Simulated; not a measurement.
# V_Na (+1) in a 56-atom cell of Na2MoO4 (Fd-3m), part 2 of 2

How does the lattice of Na2MoO4 (Fd-3m) respond to V_Na at charge +1, and which states lie at the filling edge? The model is a cell of 56 host atoms with 1 Na taken out.

Plane-wave PAW DFT, PBEsol; relaxation and single points of a defect supercell at fixed charge in a uniform background.

So far: The starting structure; Relaxation, PBEsol.

## 3. Single point on the relaxed structure

Level of this step: plane-wave PAW DFT, PBEsol; single point of a charged defect supercell on the structure relaxed with PBEsol.

Defect states can disperse in a cell of this size, so the energy is taken again at a 2×2×2 shifted mesh, on the relaxed structure. This run also reports how far each state near the gap is spread, and the spin density at the nuclei.

The sampling is now a 2×2×2 shifted mesh.

The input, qp1_M2.point/input.yaml:

```yaml
crystal:
  checkpoint: "../qp1_M2.relax.run"
  host: checkpoint
total_charge: 1
basis:
  ecutwfc: 420
  xc_grid: 2
hamiltonian:
  xc: pbesol
kpoints:
  mp_grid: { grid: [2, 2, 2], shift: [0.5, 0.5, 0.5] }
magnetization:
  spin_polarized: true
  initial_magnetization: 2
  spin_locking: { lock_magnetization: hard }
scf:
  occupations: { method: fermi_dirac, width: 0.01 }
  max_iter: 100
output:
  forces: true
  eigenvalues: true
  charged_corrections:
    epsilon: 2.94
    static_epsilon: 6.43
    defect_position: [0.375, 0.625, 0.875]
  eigenstates: { localisation: true }
  populations: true
  efg: {}
checkpoint:
  read: "../qp1_M2.relax.run"
  write: "../qp1_M2.point.run"
  compress: false
  write_wavefunctions: false
  write_every: 100000
```

The run is started by

```bash
$ dft run input.yaml --threads 4 --pin off --max-ram 7536MiB --backend cpu --events-out ev --progress --plain --runs-dir out
```

Numbers of over 12 decimals in the logs are rounded to 6 here.

What it wrote:

```text
[...]
crystal.checkpoint: the structure is that of <dir>, a `relax` run, at its step 7: its result, under pbesol at a charge of 1 e; 55 atoms read, 0 with a starting moment; crystal.structure_sha256 for this input is
Mo: output.efg is read without spin–orbit coupling, which moves field gradients at and beside such atoms by some per cent and up to a factor of two; PAW files take it under magnetization.noncollinear and magnetization.spin_orbit
[...]
Crystal: 55 atoms, lattice volume = 750.032 Å³
Basis set: ecut = 420 eV, 14771 PW (Γ), exchange–correlation on 128×128×128 points (8 copies of the dense FFT grid, shifted against one another)
Bands: 275, of which v1, the nominal top of the filled ones, is band 219 counted from 1 (218 counted from 0)
Symmetry: 1 space group operations
[...]
k-points: 4 of 8 (time reversal used)
[...]
Stability of the state it starts from, as read at its close in the collinear treatment: not read negative (Ritz values of 1 − χ₀K, real part plus size of imaginary part, from 0.84 to 0.99, by its mixing steps under no symmetry); [...]
Starting moments: Σ|m| = 2 μB on 55 of 55 sites; this step starts from the density that it was given
[...]
iter 1 solved again at ethr=1.33e-5 eV; its pass at ethr=3.10e-3 eV (dr2=5.83e-2 eV) is discarded
[...]
SCF iter  20: F=-79298.488857 eV  HF=-79298.488857 eV  |F-HF|=3.20e-10  |Δ(HF+E_count)|=  8.73e-10  Δρ=3.97e-7 (↑2.29e-7 ↓3.97e-7)  dr2=1.56e-9  dr2_m=2.61e-10  M=2.000 μB ∫|m|=2.406 μB  ethr=4.12e-12  ⟨swp⟩=2.0  Hψ=3136  notcnv=0
SCF 1 converged in 20 iterations: F = -79298.488857 eV  dr2 = 1.56e-9
[...]
SCF converged after 20 iterations
[...]
Magnetization: 2.0000 μB (220.0000 up, 218.0000 down)
Absolute magnetization: 2.4068 μB (∫|ρ↑−ρ↓|, with the PAW one-centre terms)
[...]
Per-site moments (μB) at R_I (Å): [(0.000100575, 0.980693), (5.731278108853175e-5, 0.965211), (0.000101145, 0.980695), [... 52 left out ...]
Free energy (F): -79298.488857 eV
[...]
Internal energy: -79298.474086 eV  (E = F + TS)
E sigma→0 (E₀):  -79298.481472 eV
Entropy (-TS):   -0.014772 eV (-0.269 meV/atom)
Fermi energy:    3.867552 (↑ 6.071153, ↓ 3.867551) eV
[...]
--- Forces (eV/Å), atoms counted from 1 ---
  atom   1  Na     0.00655395    -0.00023777    -0.00655927
  atom   2  Na     0.00562618     0.00683549     0.00495904
  [... 1 atom left out ...]
  atom   4  Na    -0.00569395    -0.00676089    -0.00549889
  [... 1 atom left out ...]
  atom   6  Na     0.00756830    -0.00027294     0.00488189
  [... 2 atoms left out ...]
  atom   9  Na    -0.00400733     0.00017312    -0.00728838
  [... 14 atoms left out ...]
  atom  24  O     -0.04436476    -0.03514449    -0.04378295
  [... 4 atoms left out ...]
  atom  29  O      0.00718496    -0.04223985    -0.05729085
  [... 3 atoms left out ...]
  atom  33  O     -0.05775645    -0.04344446     0.00712536
  [... 9 atoms left out ...]
  atom  43  O      0.05640300     0.04065553    -0.00616462
  [... 5 atoms left out ...]
  atom  49  O      0.04421970     0.03543250     0.04414008
  [... 3 atoms left out ...]
  atom  53  O     -0.00574262     0.04108338     0.05609582
  [... 2 atoms left out ...]
  max |Σ_I F_I| component: 1.00e-5 eV/Å
--- PAW observables at the nuclei: V_zz in 10²¹ V/m², potentials from the cell's mean, atoms counted from 1 ---
  [... 2 lines on atoms farther from the defect left out ...]
  atom   2  Na V_zz =    +0.973698   η = 0.1673   by run symmetry: allowed
            electrostatic potential = -978.704293 V   contact ρ = 5875.945512 e/Å³   contact ρ_s (e/Å³): all electrons -0.014780, valence -0.013958
  [... 2 lines on atoms farther from the defect left out ...]
  atom   4  Na V_zz =    +0.974289   η = 0.1673   by run symmetry: allowed
[...]
atom   6  Na V_zz =    +0.999690   η = 0.2139   by run symmetry: allowed
[...]
atom   9  Na V_zz =    +0.998794   η = 0.2147   by run symmetry: allowed
[...]
atom  24  O  V_zz =    -2.136188   η = 0.8405   by run symmetry: allowed
[...]
atom  29  O  V_zz =    -2.289142   η = 0.8900   by run symmetry: allowed
[...]
atom  33  O  V_zz =    -2.289086   η = 0.8891   by run symmetry: allowed
[...]
atom  43  O  V_zz =    -2.282493   η = 0.8860   by run symmetry: allowed
[...]
atom  49  O  V_zz =    -2.129527   η = 0.8384   by run symmetry: allowed
[...]
atom  53  O  V_zz =    -2.285312   η = 0.8876   by run symmetry: allowed
[...]
--- Charged-cell corrections in eV (Makov–Payne, q = +1.000 e, ε = 2.940 of the electrons, 6.430 with the ions) ---
[...]
E_corr1          = +0.764750  (monopole, q²α_M/2εL)
  F Makov-Payne    = n/a  (the rows are of the electrons' constant alone; dft place-levels tells what screens the charge)
[...]
--- Band table (eV; the first three rows and the last of 8) ---
[...]
[... further k-points left out ...]
--- Löwdin populations: 55 sites ---
  site symbol       q [e]    m [muB]
     0     Na      8.2514    -0.0011
     1     Na      8.2479    -0.0016
  [... 1 atom left out ...]
     3     Na      8.2479    -0.0016
  [... 1 atom left out ...]
     5     Na      8.2485    -0.0017
  [... 2 atoms left out ...]
     8     Na      8.2485    -0.0017
  [... 14 atoms left out ...]
    23      O      6.5914     0.1358
  [... 4 atoms left out ...]
    28      O      6.5906     0.1362
  [... 3 atoms left out ...]
    32      O      6.5906     0.1360
  [... 9 atoms left out ...]
    42      O      6.5907     0.1354
  [... 5 atoms left out ...]
    48      O      6.5914     0.1356
  [... 3 atoms left out ...]
    52      O      6.5906     0.1357
  [... 2 atoms left out ...]
  spilling = 0.004579 (of n_electrons = 438.000000)
```

Run time: 3.1 min. Hardware: 4 threads of Arm Neoverse V1, shared host; peak memory 4.2 GiB.

Under PBEsol at a 2×2×2 shifted mesh the largest force component on this structure is 0.15 eV/Å, so it isn't at rest in these settings.

States next to the filling edge at the first k-point, on the run's own zero (eigenstates.tsv). The participation number counts the atoms that a state is spread over, of 55; bands count from 0.

| spin | band | energy (eV) | occupation | participation | largest share on | share |
| --- | --- | --- | --- | --- | --- | --- |
| down | 212 | 3.761 | 1.00 | 19.0 | O46 | 0.12 |
| down | 213 | 3.786 | 1.00 | 24.2 | O51 | 0.08 |
| down | 214 | 3.817 | 0.99 | 18.6 | O46 | 0.13 |
| down | 215 | 3.832 | 0.97 | 20.1 | O49 | 0.11 |
| down | 216 | 3.842 | 0.93 | 27.6 | O53 | 0.06 |
| down | 217 | 3.852 | 0.83 | 30.7 | O51 | 0.06 |
| down | 218 | 3.890 | 0.10 | 21.6 | O29 | 0.07 |
| down | 219 | 3.897 | 0.05 | 18.7 | O24 | 0.12 |
| down | 220 | 8.404 | 0.00 | 14.6 | Mo18 | 0.15 |
| down | 221 | 8.412 | 0.00 | 21.0 | Mo21 | 0.08 |
| down | 222 | 8.416 | 0.00 | 11.8 | Mo16 | 0.18 |
| up | 214 | 3.698 | 1.00 | 27.5 | O51 | 0.07 |
| up | 215 | 3.703 | 1.00 | 24.6 | O36 | 0.07 |
| up | 216 | 3.713 | 1.00 | 27.0 | O42 | 0.06 |
| up | 217 | 3.728 | 1.00 | 20.9 | O37 | 0.10 |
| up | 218 | 3.735 | 1.00 | 25.6 | O26 | 0.08 |
| up | 219 | 3.766 | 1.00 | 29.6 | O51 | 0.06 |
| up | 220 | 8.386 | 0.00 | 19.0 | Mo18 | 0.11 |
| up | 221 | 8.390 | 0.00 | 20.4 | Mo22 | 0.10 |
| up | 222 | 8.393 | 0.00 | 15.4 | Mo16 | 0.15 |
| up | 223 | 8.395 | 0.00 | 20.1 | Mo19 | 0.10 |
| up | 224 | 8.402 | 0.00 | 21.7 | Mo23 | 0.08 |

Valence electrons by atom (Löwdin), nearest atoms first, with the excess over far atoms of the same element, which can also hold differences between inequivalent host sites (the log counts sites from 0):

```csv
atom,distance from the centre (Å),electrons,excess
O33,2.49,6.591,-0.082
O29,2.49,6.591,-0.082
O53,2.49,6.591,-0.082
O43,2.50,6.591,-0.082
O24,2.51,6.591,-0.081
O49,2.51,6.591,-0.081
Na2,3.06,8.248,-0.005
Na4,3.07,8.248,-0.005
```

The largest moments in the atoms' spheres: O29 0.10, O33 0.10, O24 0.10, O53 0.10, O49 0.10, O43 0.10 μB.

Isotropic hyperfine couplings from the contact spin densities (Fermi contact term with core polarisation, no dipolar part), the largest:

```
atom  isotope  distance from the centre (Å)  contact spin density (e/Å³)  A (MHz)
Mo19     95Mo                          3.86                       -0.136      2.9
Mo21     95Mo                          3.86                       -0.136      2.9
Mo17     95Mo                          3.85                       -0.136      2.9
Mo23     95Mo                          3.86                       -0.136      2.9
Mo18     95Mo                          3.86                       -0.133      2.9
Mo20     95Mo                          3.86                       -0.133      2.9
Mo22     95Mo                          5.91                       -0.105      2.3
Mo16     95Mo                          5.90                       -0.105      2.3
 Na6     23Na                          3.09                      -0.0157     -1.4
Na10     23Na                          3.09                      -0.0157     -1.4
```

From the caveats of place-levels on the PBEsol run of this state at a 2×2×2 shifted mesh, each cut to its opening words:

- charge +1 (2 μB): it parts from the run at its places by a charge that spreads by about 4 Å along one vector (1.6 Å or more is wide), by its potential at epsilon 2.94, taken for [...]
- charge +1 (2 μB): a band-filling correction moves a carrier to the host's band edge, which changes its energy by -0.213 eV
- charge +1 (2 μB): the host's ions (past the first shell or, of a walk that freed a part, those that it held) aren't shown at rest: they stand up to 0.153 Å off their sites, 3.93 [...]

## 4. Outcome

```json
{
  "charge": "+1",
  "total moment": "2.00 μB, locked in the input",
  "energy gained in the first finished relaxation of this state as set up": "1.58 eV, from the randomly displaced start",
  "largest displacement from the ideal sites": "0.15 Å",
  "atoms nearest to the centre": "O 2.49, O 2.49, O 2.49, O 2.50, O 2.51, O 2.51 Å",
  "states at the filling edge": "filled in part",
  "largest moment in an atom's sphere": "0.10 μB on O29; 5 others come within a tenth of that"
}
```

At charge +1 the cell relaxes by 1.58 eV from its start (a figure that depends in part on that start) in its first finished relaxation; after the last one (PBEsol) atoms stand up to 0.15 Å from the ideal sites. place-levels (PBEsol) holds charge +1 at 2 μB (lowest) and 0 μB (0.04 eV over the lowest), and puts (+1/0) at 0.00 eV (with band filling) above the valence top, with a gap of 4.45 eV. The energy fell by 1.582 eV from the randomly displaced start; against the sites as typed, Na2 ends farthest off, by 0.15 Å, once the mean shift is taken out. Against a neutral run at the same places, place-levels reads the difference in charge as wide (3.96 Å where it is widest against the cell, wide from 1.57 Å); the carrier so read can be that of either run. Under PBEsol at a 2×2×2 shifted mesh, some levels at the filling edge are filled in part, under a smearing of 0.01 eV. Under PBEsol at a 2×2×2 shifted mesh, the place-levels run that reads this state adds a band-filling term of -0.21 eV, which it does where it finds carriers beyond a band edge of the host. Under PBEsol the spin or a carrier reads as spread out; as far as it is, those hyperfine couplings shrink as the cell grows and aren't those of a centre alone. What this leaves open: PBEsol makes the gap too small and tends to spread out bound carriers; force components of up to 0.15 eV/Å remain in a run at the final settings.

[Logs are printed without paths, hosts, clocks, repeated set-up lines and the standing remarks that a program may print on its own settings, such as how far it seeks lower states.]

[Hosts, paths, dates, database ids (printed as entryN), source tags and the programs' standing remarks are cut or masked in the printed files.]

[A defect's name tells the site on which it was built; relaxed atoms can leave that site.]

[For some hosts the program warned that the k-mesh of the response run may be too coarse for force constants and the static dielectric constant; such warnings are not shown here.]
